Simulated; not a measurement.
# Charge state −1 of V_P in BP (F-43m)

Wanted: the geometry of V_P at charge −1 in BP (F-43m), and the states that it brings. We take a cell of 64 host atoms with 1 P taken out.

Method: plane-wave PAW DFT, r2SCAN; relaxation and single points of a defect supercell at fixed charge in a uniform background.

## (1) Starting point

The cell holds 63 atoms: 32 B and 31 P. Its edges and angles: a = 9.073 Å, b = 9.073 Å, c = 9.073 Å, α = 90.0°, β = 90.0°, γ = 90.0°. It derives from BP (space group F-43m). Nearest the centre at fractional (0.375, 0.375, 0.625): B26 at 1.96 Å, B41 at 1.96 Å, B12 at 1.96 Å, B56 at 1.96 Å, P14 at 3.21 Å, P13 at 3.21 Å, P15 at 3.21 Å, P7 at 3.21 Å. The cell carries charge −1.

As a file:

```xyz
63
Lattice="9.0727 0.0000 0.0000 0.0000 0.0000 -9.0727 0.0000 9.0727 0.0000" Properties=species:S:1:pos:R:3 pbc="T T T"
B     0.0000    0.0000    0.0000
B     0.0000    2.2682   -2.2682
B     2.2682    2.2682    0.0000
B     2.2682    0.0000   -2.2682
P     1.1341    1.1341   -1.1341
P     1.1341    3.4023   -3.4023
P     3.4023    3.4023   -1.1341
P     3.4023    1.1341   -3.4023
B     0.0000    4.5364    0.0000
B     0.0000    6.8046   -2.2682
B     2.2682    6.8046    0.0000
B     2.2682    4.5364   -2.2682
P     1.1341    5.6705   -1.1341
P     1.1341    7.9386   -3.4023
P     3.4023    7.9386   -1.1341
B     0.0000    0.0000   -4.5364
B     0.0000    2.2682   -6.8046
B     2.2682    2.2682   -4.5364
B     2.2682    0.0000   -6.8046
P     1.1341    1.1341   -5.6705
P     1.1341    3.4023   -7.9386
P     3.4023    3.4023   -5.6705
P     3.4023    1.1341   -7.9386
B     0.0000    4.5364   -4.5364
B     0.0000    6.8046   -6.8046
B     2.2682    6.8046   -4.5364
B     2.2682    4.5364   -6.8046
P     1.1341    5.6705   -5.6705
P     1.1341    7.9386   -7.9386
P     3.4023    7.9386   -5.6705
P     3.4023    5.6705   -7.9386
B     4.5364    0.0000    0.0000
B     4.5364    2.2682   -2.2682
B     6.8046    2.2682    0.0000
B     6.8046    0.0000   -2.2682
P     5.6705    1.1341   -1.1341
P     5.6705    3.4023   -3.4023
P     7.9386    3.4023   -1.1341
P     7.9386    1.1341   -3.4023
B     4.5364    4.5364    0.0000
B     4.5364    6.8046   -2.2682
B     6.8046    6.8046    0.0000
B     6.8046    4.5364   -2.2682
P     5.6705    5.6705   -1.1341
P     5.6705    7.9386   -3.4023
P     7.9386    7.9386   -1.1341
P     7.9386    5.6705   -3.4023
B     4.5364    0.0000   -4.5364
B     4.5364    2.2682   -6.8046
B     6.8046    2.2682   -4.5364
B     6.8046    0.0000   -6.8046
P     5.6705    1.1341   -5.6705
P     5.6705    3.4023   -7.9386
P     7.9386    3.4023   -5.6705
P     7.9386    1.1341   -7.9386
B     4.5364    4.5364   -4.5364
B     4.5364    6.8046   -6.8046
B     6.8046    6.8046   -4.5364
B     6.8046    4.5364   -6.8046
P     5.6705    5.6705   -5.6705
P     5.6705    7.9386   -7.9386
P     7.9386    7.9386   -5.6705
P     7.9386    5.6705   -7.9386
```

The host's dielectric constants go in as inputs: 9.31 for the electrons alone, 9.42 with the ions, computed on the host (DFPT, PBEsol, on the r2SCAN cell), and a cell off the functional's own equilibrium shifts the ionic part.

The cell's shortest repeat is 9.1 Å.

The total moment is held at 2 μB.

## (2) Geometry, r2SCAN

Each atom starts 0.05 Å or so off its site in a random direction: a symmetric start keeps its symmetry, and would miss off-centre moves and Jahn–Teller distortions. Forces are taken at one point at (¼, ¼, ¼). The cell holds 1 electron more than the neutral one, with a uniform background that keeps it neutral on the whole. The moment is locked at 2 μB to get this spin state; other moments, where tried, are runs of their own.

qm1_M2.relax/input.yaml

```yaml
crystal:
  lattice:
    - [4.53637082, 0.0, 0.0]
    - [0.0, 0.0, -4.53637082]
    - [0.0, 4.53637082, 0.0]
  atoms:
    - { symbol: B, position: [0.0, 0.0, 0.0] }
    - { symbol: B, position: [0.0, 0.5, 0.5] }
    - { symbol: B, position: [0.5, 0.0, 0.5] }
    - { symbol: B, position: [0.5, 0.5, 0.0] }
    - { symbol: P, position: [0.25, 0.25, 0.25] }
    - { symbol: P, position: [0.25, 0.75, 0.75] }
    - { symbol: P, position: [0.75, 0.25, 0.75] }
    - { symbol: P, position: [0.75, 0.75, 0.25] }
  supercell: [2, 2, 2]
  defects: [{ vacancy: 15 }]
total_charge: -1
basis:
  ecutwfc: 500
  xc_grid: 2
hamiltonian:
  xc: r2scan
  pseudopotentials: { kind: paw, paw: { folder: soft_1 } }
kpoints:
  mp_grid: { grid: [1, 1, 1], shift: [0.25, 0.25, 0.25] }
magnetization:
  spin_polarized: true
  initial_magnetization: 2
  spin_locking: { lock_magnetization: hard }
scf:
  occupations: { method: fixed }
  max_iter: 60
output:
  forces: true
  charged_corrections: { epsilon: 9.31, static_epsilon: 9.42 }
relax:
  f_tol: 0.02
  max_steps: 80
  random_displacement: { amplitude: 0.05, seed: 8449 }
checkpoint:
  write: "../qm1_M2.relax.run"
  compress: false
  write_wavefunctions: true
  write_every: 100000
```

Run with:

```sh
$ dft run input.yaml --threads 4 --pin off --max-ram 7536MiB --backend cpu --events-out ev --progress --plain --runs-dir out
```

Numbers of over 12 decimals in the logs are rounded to 6 here.

Output:

```text
[... repeated set-up lines and file paths are left out, and long positions are rounded to six places ...]
Warning: This run holds its total moment fixed (magnetization.spin_locking.lock_magnetization: hard) and mixes its density by anderson or broyden (scf.mixing.algorithm, typed or taken by auto). [...]
Engine: dft, aarch64-unknown-linux-gnu
Pseudopotentials: kind: paw
Pseudopotential: B, paw, valence charge 3, recommended cutoff 500 eV (meta_gga), soft_1/B.paw
Pseudopotential: P, paw, valence charge 5, recommended cutoff 500 eV (meta_gga), soft_1/P.paw
Functional definition: r2SCAN
  parameter k0 = 0.174
  parameter k1 = 0.065
  parameter a1 = 4.9479
  exchange = r2scan_x(k0 = k0, k1 = k1, a1 = a1)
  correlation = r2scan_c
Crystal: 63 atoms, lattice volume = 746.819 Å³
Basis set: ecut = 500 eV, 18949 PW (Γ), exchange–correlation on 144×144×144 points (8 copies of the dense FFT grid, shifted against one another)
Bands: 190, of which v1, the nominal top of the filled ones, is band 126 counted from 1 (125 counted from 0)
Symmetry: 1 space group operations
k-points: 1
Non-local potential: B, projectors of the file, l = 0: 2, l = 1: 2, l = 2: 1
Non-local potential: P, projectors of the file, l = 0: 2, l = 1: 2, l = 2: 1
PAW form: soft (Blöchl's): semilocal exchange-correlation on the pseudo side does not see the compensation charge
PAW frozen core: B, regenerated for the run's functional (the file was generated under x = pbe(κ = 0.804, μ = 0.219515), c = pbe(β = 0.066725))
PAW frozen core: P, regenerated for the run's functional (the file was generated under x = pbe(κ = 0.804, μ = 0.219515), c = pbe(β = 0.066725))
PAW one-centre angular grid: B, 302 points (default); XC on 223 of its mesh's 2233 points in the sphere
PAW one-centre angular grid: P, 302 points (default); XC on 160 Gauss nodes
Initial density: superposition of atomic densities (chi_scale 0.1, normalization cell)
Starting moments: Σ|m| = 2 μB on 63 of 63 sites
Initial wavefunctions: pseudopotential atomic-orbital guess
Functional: x = r2scan, c = r2scan; τ floored in thin density (d = 2e-4 eV/Å³)
SCF iter   1: F=—  HF=-28567.091576 eV  |F-HF|=—  |Δ(HF+E_count)|=         —  Δρ=4.22e-2 (↑4.22e-2 ↓4.18e-2)  dr2=5.54e1  dr2_τ=1.64e0  dr2_m=1.81e-1  M=2.000 μB ∫|m|=2.013 μB  β_m=1.20  ethr=3.10e-3  ⟨swp⟩=6.0  Hψ=1352  notcnv=0  defer=118
preconditioner: auto → Resta (q_TF=auto, 2.276 Å⁻¹)  ε∞=4.5  [insulator: Δε(μ)=0.022 eV  Ē_g=11.547 eV  n_scr=146 (ndim 8)  ℏωp=21.6 eV  f_vac=0.000  ε∞_Penn≈4.5]
spin=Collinear: Resta preconditioning applied to the charge; magnetization (m = ρ↑ − ρ↓) channel mixes plain (no charge-response kernel on spin).
SCF iter   2: F=—  HF=-28560.575380 eV  |F-HF|=—  |Δ(HF+E_count)|=    6.52e0  Δρ=2.90e-2 (↑2.90e-2 ↓2.89e-2)  dr2=2.50e1  dr2_τ=5.44e-2  dr2_m=1.28e-2  M=2.000 μB ∫|m|=2.302 μB  β_m=1.20  ethr=3.10e-3  ⟨swp⟩=2.5  Hψ=631  notcnv=0  defer=117  κ⁻¹=1.0e0(r=1)
SCF iter   3: F=—  HF=-28556.945405 eV  |F-HF|=—  |Δ(HF+E_count)|=    3.63e0  Δρ=1.06e-2 (↑1.06e-2 ↓1.06e-2)  dr2=3.02e0  dr2_τ=1.33e-2  dr2_m=1.92e-2  M=2.000 μB ∫|m|=2.716 μB  β_m=1.20  ethr=3.10e-3  ⟨swp⟩=3.0  Hψ=546  notcnv=0  defer=117  κ⁻¹=6.8e-2(r=2)
SCF iter   4: F=—  HF=-28556.960619 eV  |F-HF|=—  |Δ(HF+E_count)|=   1.52e-2  Δρ=5.22e-3 (↑5.22e-3 ↓5.01e-3)  dr2=8.18e-1  dr2_τ=2.58e-3  dr2_m=4.54e-3  M=2.000 μB ∫|m|=2.923 μB  β_m=1.20  ethr=1.20e-3  ⟨swp⟩=4.0  Hψ=548  notcnv=0  defer=121  κ⁻¹=8.0e-3(r=3)
SCF iter   5: F=—  HF=-28556.903304 eV  |F-HF|=—  |Δ(HF+E_count)|=   5.73e-2  Δρ=1.52e-3 (↑1.28e-3 ↓1.52e-3)  dr2=3.78e-2  dr2_τ=7.08e-4  dr2_m=5.62e-3  M=2.000 μB ∫|m|=3.135 μB  β_m=1.20  ethr=3.25e-4  ⟨swp⟩=3.5  Hψ=600  notcnv=0  defer=123  κ⁻¹=1.0e-3(r=4)
SCF iter   6: F=—  HF=-28556.945404 eV  |F-HF|=—  |Δ(HF+E_count)|=   4.21e-2  Δρ=8.59e-4 (↑8.59e-4 ↓8.05e-4)  dr2=1.36e-2  dr2_τ=2.52e-4  dr2_m=7.53e-4  M=2.000 μB ∫|m|=3.164 μB  β_m=1.20  ethr=1.50e-5  ⟨swp⟩=4.0  Hψ=527  notcnv=0  defer=124  κ⁻¹=2.5e-4(r=5)
SCF iter   7: F=—  HF=-28556.952967 eV  |F-HF|=—  |Δ(HF+E_count)|=   7.56e-3  Δρ=4.29e-4 (↑4.09e-4 ↓4.29e-4)  dr2=3.62e-3  dr2_τ=7.21e-5  dr2_m=2.62e-5  M=2.000 μB ∫|m|=3.161 μB  β_m=1.20  ethr=5.39e-6  ⟨swp⟩=3.5  Hψ=512  notcnv=0  defer=124  κ⁻¹=7.5e-5(r=6)
SCF iter   8: F=—  HF=-28556.955317 eV  |F-HF|=—  |Δ(HF+E_count)|=   2.35e-3  Δρ=2.11e-4 (↑2.11e-4 ↓2.07e-4)  dr2=5.93e-4  dr2_τ=1.47e-5  dr2_m=3.56e-5  M=2.000 μB ∫|m|=3.156 μB  β_m=1.20  ethr=1.44e-6  ⟨swp⟩=2.5  Hψ=608  notcnv=0  defer=124  κ⁻¹=1.2e-5(r=7)
SCF iter   9: F=—  HF=-28556.955836 eV  |F-HF|=—  |Δ(HF+E_count)|=   5.19e-4  Δρ=1.16e-4 (↑1.16e-4 ↓1.11e-4)  dr2=2.26e-4  dr2_τ=3.31e-6  dr2_m=4.44e-6  M=2.000 μB ∫|m|=3.150 μB  β_m=1.20  ethr=2.35e-7  ⟨swp⟩=3.0  Hψ=484  notcnv=0  defer=124  κ⁻¹=3.0e-6(r=8)
SCF iter  10: F=—  HF=-28556.955968 eV  |F-HF|=—  |Δ(HF+E_count)|=   1.32e-4  Δρ=2.87e-5 (↑2.69e-5 ↓2.87e-5)  dr2=1.34e-5  dr2_τ=1.81e-7  dr2_m=1.42e-6  M=2.000 μB ∫|m|=3.144 μB  β_m=1.20  ethr=8.97e-8  ⟨swp⟩=2.5  Hψ=486  notcnv=0  defer=124  κ⁻¹=1.2e-6(r=8)
SCF iter  11: F=-28556.955983 eV  HF=-28556.955983 eV  |F-HF|=3.14e-7  |Δ(HF+E_count)|=   1.45e-5  Δρ=1.11e-5 (↑1.11e-5 ↓1.00e-5)  dr2=2.60e-6  dr2_τ=7.97e-8  dr2_m=1.18e-7  M=2.000 μB ∫|m|=3.144 μB  ethr=3.97e-9  ⟨swp⟩=5.5  Hψ=1056  notcnv=0
SCF 1 converged in 11 iterations: F = -28556.955983 eV  dr2 = 2.60e-6
  greatest PAW one-centre occupation: 0.766 electrons in one spin orbital (limit 2), on the P atom at site 62 (counted from 0), in its partial waves of l = 0
relax step   1: F+E_penalty+E_count = -28556.95598294 eV  Δ(F+E_penalty+E_count) = +0.000e0 eV  max|allowed force component| = 1.774e0 eV/Å  Δτ_max = 0.0000 Å  (11 SCF iters, dr2 threshold 1.00e-5 eV, accepted)
[... the SCF cycles and remarks between the steps are left out from here to the last step ...]
relax step   2: F+E_penalty+E_count = -28558.57104035 eV  Δ(F+E_penalty+E_count) = -1.615e0 eV  max|allowed force component| = 9.394e-1 eV/Å  Δτ_max = 0.1160 Å  (7 SCF iters, dr2 threshold 1.00e-4 eV, accepted)
relax step   3: F+E_penalty+E_count = -28559.07069387 eV  Δ(F+E_penalty+E_count) = -4.997e-1 eV  max|allowed force component| = 1.055e-1 eV/Å  Δτ_max = 0.0920 Å  (8 SCF iters, dr2 threshold 5.52e-5 eV, accepted)
relax step   4: F+E_penalty+E_count = -28559.06454442 eV  Δ(F+E_penalty+E_count) = +6.149e-3 eV  max|allowed force component| = 1.792e-1 eV/Å  Δτ_max = 0.0281 Å  (9 SCF iters, dr2 threshold 6.95e-7 eV, rejected (line search))
SCF iter   1: F=—  HF=-28559.076731 eV  |F-HF|=—  |Δ(HF+E_count)|=         —  Δρ=6.17e-4 (↑6.17e-4 ↓5.82e-4)  dr2=1.05e-2  dr2_τ=9.84e-4  dr2_m=2.23e-4  M=2.000 μB ∫|m|=3.322 μB  β_m=1.20  ethr=4.00e-5  ⟨swp⟩=6.0  Hψ=760  notcnv=0  defer=124
SCF iter   2: F=—  HF=-28559.078894 eV  |F-HF|=—  |Δ(HF+E_count)|=   2.16e-3  Δρ=4.11e-4 (↑4.11e-4 ↓4.06e-4)  dr2=4.75e-3  dr2_τ=7.53e-6  dr2_m=8.14e-6  M=2.000 μB ∫|m|=3.321 μB  β_m=1.20  ethr=4.16e-6  ⟨swp⟩=3.0  Hψ=529  notcnv=0  defer=124  κ⁻¹=1.0e0(r=1)
SCF iter   3: F=—  HF=-28559.078150 eV  |F-HF|=—  |Δ(HF+E_count)|=   7.45e-4  Δρ=1.84e-4 (↑1.79e-4 ↓1.84e-4)  dr2=7.45e-4  dr2_τ=2.07e-6  dr2_m=4.60e-6  M=2.000 μB ∫|m|=3.318 μB  β_m=1.20  ethr=1.88e-6  ⟨swp⟩=2.0  Hψ=416  notcnv=0  defer=124  κ⁻¹=1.7e-1(r=2)
SCF iter   4: F=—  HF=-28559.078106 eV  |F-HF|=—  |Δ(HF+E_count)|=   4.42e-5  Δρ=7.62e-5 (↑7.41e-5 ↓7.62e-5)  dr2=1.66e-4  dr2_τ=3.23e-7  dr2_m=8.62e-7  M=2.000 μB ∫|m|=3.315 μB  β_m=1.20  ethr=2.96e-7  ⟨swp⟩=3.0  Hψ=527  notcnv=0  defer=123  κ⁻¹=1.2e-2(r=3)
SCF iter   5: F=—  HF=-28559.078150 eV  |F-HF|=—  |Δ(HF+E_count)|=   4.44e-5  Δρ=2.57e-5 (↑2.56e-5 ↓2.57e-5)  dr2=1.35e-5  dr2_τ=1.04e-7  dr2_m=7.37e-7  M=2.000 μB ∫|m|=3.314 μB  β_m=1.20  ethr=6.59e-8  ⟨swp⟩=2.5  Hψ=477  notcnv=0  defer=119  κ⁻¹=2.5e-3(r=4)
SCF iter   6: F=—  HF=-28559.078682 eV  |F-HF|=—  |Δ(HF+E_count)|=   5.32e-4  Δρ=1.30e-5 (↑1.25e-5 ↓1.30e-5)  dr2=3.92e-6  dr2_τ=1.71e-8  dr2_m=1.15e-7  M=2.000 μB ∫|m|=3.315 μB  β_m=1.20  ethr=5.36e-9  ⟨swp⟩=3.0  Hψ=505  notcnv=0  defer=119  κ⁻¹=4.6e-4(r=5)
SCF iter   7: F=—  HF=-28559.078684 eV  |F-HF|=—  |Δ(HF+E_count)|=   1.42e-6  Δρ=6.49e-6 (↑6.49e-6 ↓6.43e-6)  dr2=1.08e-6  dr2_τ=4.77e-9  dr2_m=1.88e-8  M=2.000 μB ∫|m|=3.316 μB  β_m=1.20  ethr=1.55e-9  ⟨swp⟩=3.0  Hψ=521  notcnv=0  defer=119  κ⁻¹=1.0e-4(r=6)
SCF iter   8: F=—  HF=-28559.078684 eV  |F-HF|=—  |Δ(HF+E_count)|=   3.88e-7  Δρ=2.62e-6 (↑2.62e-6 ↓2.44e-6)  dr2=1.69e-7  dr2_τ=1.55e-9  dr2_m=9.74e-9  M=2.000 μB ∫|m|=3.317 μB  β_m=1.20  ethr=4.29e-10  ⟨swp⟩=2.5  Hψ=459  notcnv=0  defer=119  κ⁻¹=2.2e-5(r=7)
SCF iter   9: F=-28559.078684 eV  HF=-28559.078684 eV  |F-HF|=1.59e-8  |Δ(HF+E_count)|=   1.08e-7  Δρ=1.33e-6 (↑1.31e-6 ↓1.33e-6)  dr2=5.38e-8  dr2_τ=2.65e-10  dr2_m=9.31e-10  M=2.000 μB ∫|m|=3.316 μB  ethr=3.97e-11  ⟨swp⟩=5.0  Hψ=1062  notcnv=0
SCF 5 converged in 9 iterations: F = -28559.078684 eV  dr2 = 5.38e-8
relax step   5: F+E_penalty+E_count = -28559.07868409 eV  Δ(F+E_penalty+E_count) = -7.990e-3 eV  max|allowed force component| = 7.508e-3 eV/Å  Δτ_max = 0.0137 Å  (9 SCF iters, accepted)
NSCF: frozen V_eff on 1 k-points
the band table was solved once a step of the walk had ended and its energy, with any forces and stress, was formed, with the checks that follow a solve (2217 applications of the Hamiltonian). They found nothing against the state; [...]
iter 1 solved again at ethr=2.13e-11 eV; its pass at ethr=3.10e-3 eV (dr2=5.37e-8 eV) is discarded
SCF iter   1: F=—  HF=-28559.078684 eV  |F-HF|=—  |Δ(HF+E_count)|=         —  Δρ=1.33e-6 (↑1.31e-6 ↓1.33e-6)  dr2=5.38e-8  dr2_τ=2.65e-10  dr2_m=9.32e-10  M=2.000 μB ∫|m|=3.316 μB  β_m=1.20  ethr=2.13e-11  ⟨swp⟩=1.0  Hψ=1058  notcnv=0
SCF iter   2: F=-28559.078684 eV  HF=-28559.078684 eV  |F-HF|=1.25e-8  |Δ(HF+E_count)|=   1.57e-8  Δρ=9.82e-7 (↑9.52e-7 ↓9.82e-7)  dr2=2.80e-8  dr2_τ=1.30e-10  dr2_m=2.23e-10  M=2.000 μB ∫|m|=3.316 μB  ethr=2.13e-11  ⟨swp⟩=4.0  Hψ=808  notcnv=0
SCF 6 converged in 2 iterations: F = -28559.078684 eV  dr2 = 2.80e-8
NSCF: frozen V_eff on 1 k-points
the band table was solved once a step of the walk had ended and its energy, with any forces and stress, was formed, with the checks that follow a solve (1365 applications of the Hamiltonian). They found nothing against the state; [...]
SCF converged after 2 iterations
Stability not checked: this state was not tested for a lower state beside it, because the mixer in use, unlike msr1, does not test its closes by its own steps (another_mixer; see scf.mixing.algorithm and scf.lower_state_search)
Magnetization: 2.0000 μB (127.0000 up, 125.0000 down)
Absolute magnetization: 3.3271 μB (∫|ρ↑−ρ↓|, with the PAW one-centre terms)
Spin contamination: 0.3121 ħ² per cell (⟨S²⟩ above its minimum at these occupations)
Per-site moments (μB) at R_I (Å): [(0.00129282, 0.810763), (0.021421, 0.806641), (0.026342, 0.804740), [... 60 left out ...]
Free energy (F): -28559.078684 eV
Harris-Foulkes:  -28559.078684 eV  (|F-HF|=1.25e-8)
Internal energy: -28559.078684 eV  (E = F + TS)
E sigma→0 (E₀):  -28559.078684 eV
Fermi energy:    9.942108 (↑ 9.942108, ↓ 8.669358) eV
--- Per-component energies (eV) ---
  E_band       = 532.076059
  E_kinetic    = 3802.451766
  E_local      = -2148.623011  (includes V_loc(G=0)·N_el)
  E_nonlocal   = 1215.747144
  E_hartree    = 629.013667
  E_xc         = -3186.236972
  E_vxc        = -3431.160820  (∫ρ·V_xc dr)
  E_paw        = -20094.680007  (= ΣΔE_a)
  E_vpaw       = -320.152451  (= ΣTr[D̂ρ^β])
  E_aug_tail   = 0.000009  (compensation charges beyond the density's cutoff)
  E_vtau       = 155.787286  (kinetic-family band-sum trace: ∫τ·v_τ [+ j·A + Jᵃ·Aᵃ] dr)
  E_ewald      = -8773.345020
  E_core_change = -3.406261  (= ΣΔE_core)
  E_smearing   = -0.000000  (= −TS)
  E_closure    = 0.000000  (closes the sum)
  E_deformation_potential = -15.920753  (in the stress; not in F)
  Σ components = -28559.078684   (vs F -28559.078684, Δ=0.00e0)
--- Forces (eV/Å), atoms counted from 1 ---
  atom   1  B     -0.00005006     0.00305173     0.00105943
  atom   2  B     -0.00261133     0.00018668    -0.00096926
  [... 4 atoms left out ...]
  atom   7  P      0.00131009     0.00026222     0.00120767
  [... 4 atoms left out ...]
  atom  12  B     -0.00060647    -0.00113553    -0.00075126
  atom  13  P     -0.00154883    -0.00119236     0.00002411
  atom  14  P      0.00208831    -0.00116028     0.00215164
  atom  15  P      0.00079126     0.00126317     0.00202858
  [... 10 atoms left out ...]
  atom  26  B     -0.00113530     0.00034923    -0.00298423
  [... 1 atom left out ...]
  atom  28  P      0.00029473    -0.00366286    -0.00026077
  [... 12 atoms left out ...]
  atom  41  B      0.00290956     0.00661897     0.00745890
  [... 2 atoms left out ...]
  atom  44  P     -0.00028159    -0.00065176     0.00069838
  [... 11 atoms left out ...]
  atom  56  B      0.00070435    -0.00565846    -0.00680608
  [... 7 atoms left out ...]
  max |Σ_I F_I| component: 4.00e-3 eV/Å
--- Charged-cell corrections in eV (Makov–Payne, q = -1.000 e, ε = 9.420) ---
  F (periodic)     = -28559.078684  (uncorrected; the corrections below are reported, never added to it)
  E_corr1          = +0.239022  (monopole, q²α_M/2εL)
  F Makov-Payne    = -28558.839662  (F + E_corr1; no measured alignment; for a localised charge, not one spread in a band: unchecked)
  no potential alignment in this run, which stands beside a crystal: run the host's input off dft write-host-input, and read the two finished runs by dft place-levels (neither reads a slab, a wire or a sheet, whose cell leaves a vacuum)
--- Band table (eV) ---
  k-point 0 ↑: bands = ["-7.0654", "-6.3311", "-6.3257", "-6.2023", [... 182 left out ...] "15.0365", "15.2968", "15.3201", "15.3257"]
  k-point 0 ↓: bands = ["-7.0428", "-6.3184", "-6.3004", "-6.1714", [... 182 left out ...] "15.0912", "15.3140", "15.3598", "15.3894"]
--- Relaxed structure (5 steps of the walk, 4 accepted, 0 SCFs on fresh bases) ---
  F+E_penalty+E_count = -28559.07868409 eV   max|allowed force component| = 7.508e-3 eV/Å
  atoms:
    - { symbol: B, position: [-0.000486, 0.000108, 0.000140] }
    - { symbol: B, position: [-0.000747, 0.250674, 0.250015] }
    [... 4 atoms left out ...]
    - { symbol: P, position: [0.373648, 0.126020, 0.376549] }
    [... 4 atoms left out ...]
    - { symbol: B, position: [0.239546, 0.238549, 0.490348] }
    - { symbol: P, position: [0.125762, 0.126020, 0.624468] }
    - { symbol: P, position: [0.125414, 0.375667, 0.875167] }
    - { symbol: P, position: [0.373082, 0.128247, 0.872473] }
    [... 10 atoms left out ...]
    - { symbol: B, position: [0.241424, 0.507577, 0.761738] }
    [... 1 atom left out ...]
    - { symbol: P, position: [0.127358, 0.622033, 0.626167] }
    [... 12 atoms left out ...]
    - { symbol: B, position: [0.504459, 0.245787, 0.755172] }
    [... 2 atoms left out ...]
    - { symbol: P, position: [0.621731, 0.128206, 0.623852] }
    [... 11 atoms left out ...]
    - { symbol: B, position: [0.510906, 0.507466, 0.492344] }
    [... 7 atoms left out ...]
```

It took 2.6 min on 4 threads of Arm Neoverse V1, shared host; peak memory 2.4 GiB; 10 min of CPU time.

The steps of the relaxation:

```tsv
step	energy less that of the first step (eV)	largest force component (eV/Å)
1	0.0000	1.7738
2	-1.6151	0.9395
3	-2.1147	0.1055
4	-2.1086	0.1792
5	-2.1227	0.0075
```

Relaxation step 4 was tried and not accepted.

The atoms that moved most (Å, from the sites as typed, ahead of the random displacement, the mean shift of all atoms taken out):

```tsv
atom	dx	dy	dz	length
B12	-0.091	-0.091	0.104	0.165
B26	-0.074	0.103	-0.069	0.144
B56	0.103	-0.073	-0.068	0.143
B41	0.045	0.044	0.038	0.073
P15	-0.013	-0.026	-0.029	0.041
P44	-0.025	-0.013	-0.029	0.041
P22	0.007	0.026	0.027	0.039
P28	0.026	0.008	0.027	0.038
```

The largest force component ends at 0.0075 eV/Å, within the tolerance of 0.02 eV/Å. The energy fell by 2.12 eV, counted from the randomly displaced start.

Neighbours of the ideal centre at the end:

```tsv
atom	distance (Å)
B41	2.037
B56	2.101
B26	2.111
B12	2.130
P44	3.166
P22	3.168
P15	3.171
P28	3.174
P45	3.184
P6	3.187
P7	3.191
P37	3.196
P13	3.196
P60	3.196
P30	3.202
P14	3.206
```

(Continued in part 2 of 2.)

[Logs are printed without paths, hosts, clocks, repeated set-up lines and the standing remarks that a program may print on its own settings, such as how far it seeks lower states.]

[Hosts, paths, dates, database ids (printed as entryN), source tags and the programs' standing remarks are cut or masked in the printed files.]

[A defect's name tells the site on which it was built; relaxed atoms can leave that site.]

[For some hosts the program warned that the k-mesh of the response run may be too coarse for force constants and the static dielectric constant; such warnings are not shown here.]
